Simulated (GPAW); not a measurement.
Consider BaBiO3 (Pm-3m).

```xyz
5
Lattice="4.4281 0.0000 0.0000 0.0000 4.4281 0.0000 0.0000 0.0000 4.4281" Properties=species:S:1:pos:R:3 pbc="T T T"
Bi    0.0000    0.0000    0.0000
Ba    2.2141    2.2141    2.2141
O     0.0000    0.0000    2.2141
O     2.2141    0.0000    0.0000
O     0.0000    2.2141    0.0000
```

Absorber: atom 3, with 2 Bi at 2.21 Å (linear, site symmetry 4/mmm). Method: GPAW, LDA, excited-electron core hole (neutral cell), 20-atom cell with 7.7 Å between holes, 5×5×5 k points, dipole transitions, Gaussian full width 0.9 eV up to 4 eV, rising linearly to 3.5 eV at 25 eV, without spin-orbit coupling.

**Question.** What does the O K edge look like?

Main maxima up to 24 eV above the zero (height): 0.3 eV (0.41), 3.9 eV (2.85), 4.9 eV (3.08), 7.3 eV (1.28), 10.5 eV (1.01) and 14.7 eV (1.01). A K edge sees empty p states on the absorber. The total-energy difference is 532.59 eV. One term is added: -8.83 eV, since the hole is spin-paired here and a spin-polarised one costs that much less in the free atom (computed apart). The photon energy is then 523.76 eV. The functional leaves an error in such absolute values: in the free atom LDA prices this hole 4.1 eV below PBE (computed apart), and PBE is itself good to a few eV.

The O K spectrum (energy from the lowest empty level; intensity scaled to a mean of 1 over the first 20 eV):

```csv
E (eV),intensity
-2.0,0.00
-1.5,0.00
-1.0,0.00
-0.5,0.06
0.0,0.31
0.5,0.40
1.0,0.24
1.5,0.11
2.0,0.09
2.5,0.32
3.0,1.07
3.5,2.37
4.0,2.84
4.5,2.84
5.0,3.07
5.5,2.46
6.0,1.61
6.5,1.20
7.0,1.23
7.5,1.26
8.0,1.03
8.5,0.73
9.0,0.65
9.5,0.77
10.0,0.93
10.5,1.01
11.0,0.93
11.5,0.74
12.0,0.59
12.5,0.54
13.0,0.60
13.5,0.74
14.0,0.90
14.5,1.00
15.0,0.99
15.5,0.89
16.0,0.77
16.5,0.66
17.0,0.60
17.5,0.58
18.0,0.59
18.5,0.62
19.0,0.67
19.5,0.73
20.0,0.78
20.5,0.82
21.0,0.85
21.5,0.88
22.0,0.92
22.5,0.98
23.0,1.06
23.5,1.16
24.0,1.29
24.5,1.43
25.0,1.57
25.5,1.67
26.0,1.72
26.5,1.70
27.0,1.60
27.5,1.45
28.0,1.28
28.5,1.10
29.0,0.95
29.5,0.84
30.0,0.78
30.5,0.77
31.0,0.80
31.5,0.86
```

The primitive cell holds an odd number of electrons, so a spin-paired run has to come out metallic; that is right for a metal, but some such compounds are magnetic or distorted insulators. The structure is a computed Materials Project entry and may be a hypothetical form.

Wall times of the underlying runs (GPAW, LDA, BaBiO3, cutoff 500 eV), all on 4 MPI ranks of Arm Neoverse V2, shared host:

| run | atoms | k-mesh | spectrum's k-mesh | empty bands | core hole | wall time |
| --- | --- | --- | --- | --- | --- | --- |
| SCF | 5 | 6×6×6 | – | – | – | 13 s |
| core-level spectrum | 20 | 4×4×4 | 5×5×5 | 209 | XCH | 12 min |

[Banner, clock and machine lines of the logs are left out without a mark of their own.]

[Logs are printed without paths, hosts, clocks, repeated set-up lines and the standing remarks that a program may print on its own settings, such as how far it seeks lower states.]

[Hosts, paths, dates, database ids (printed as entryN), source tags and the programs' standing remarks are cut or masked in the printed files.]

[Lists of maxima count a maximum above −3 eV only where it reaches 4 % of the highest in the window and stands out from its surroundings by 2 % of it (1.5 % where it reaches 55 %); shoulders and weaker maxima are passed over, and of the rest the first, up to two pre-edge ones and the few strongest are named.]
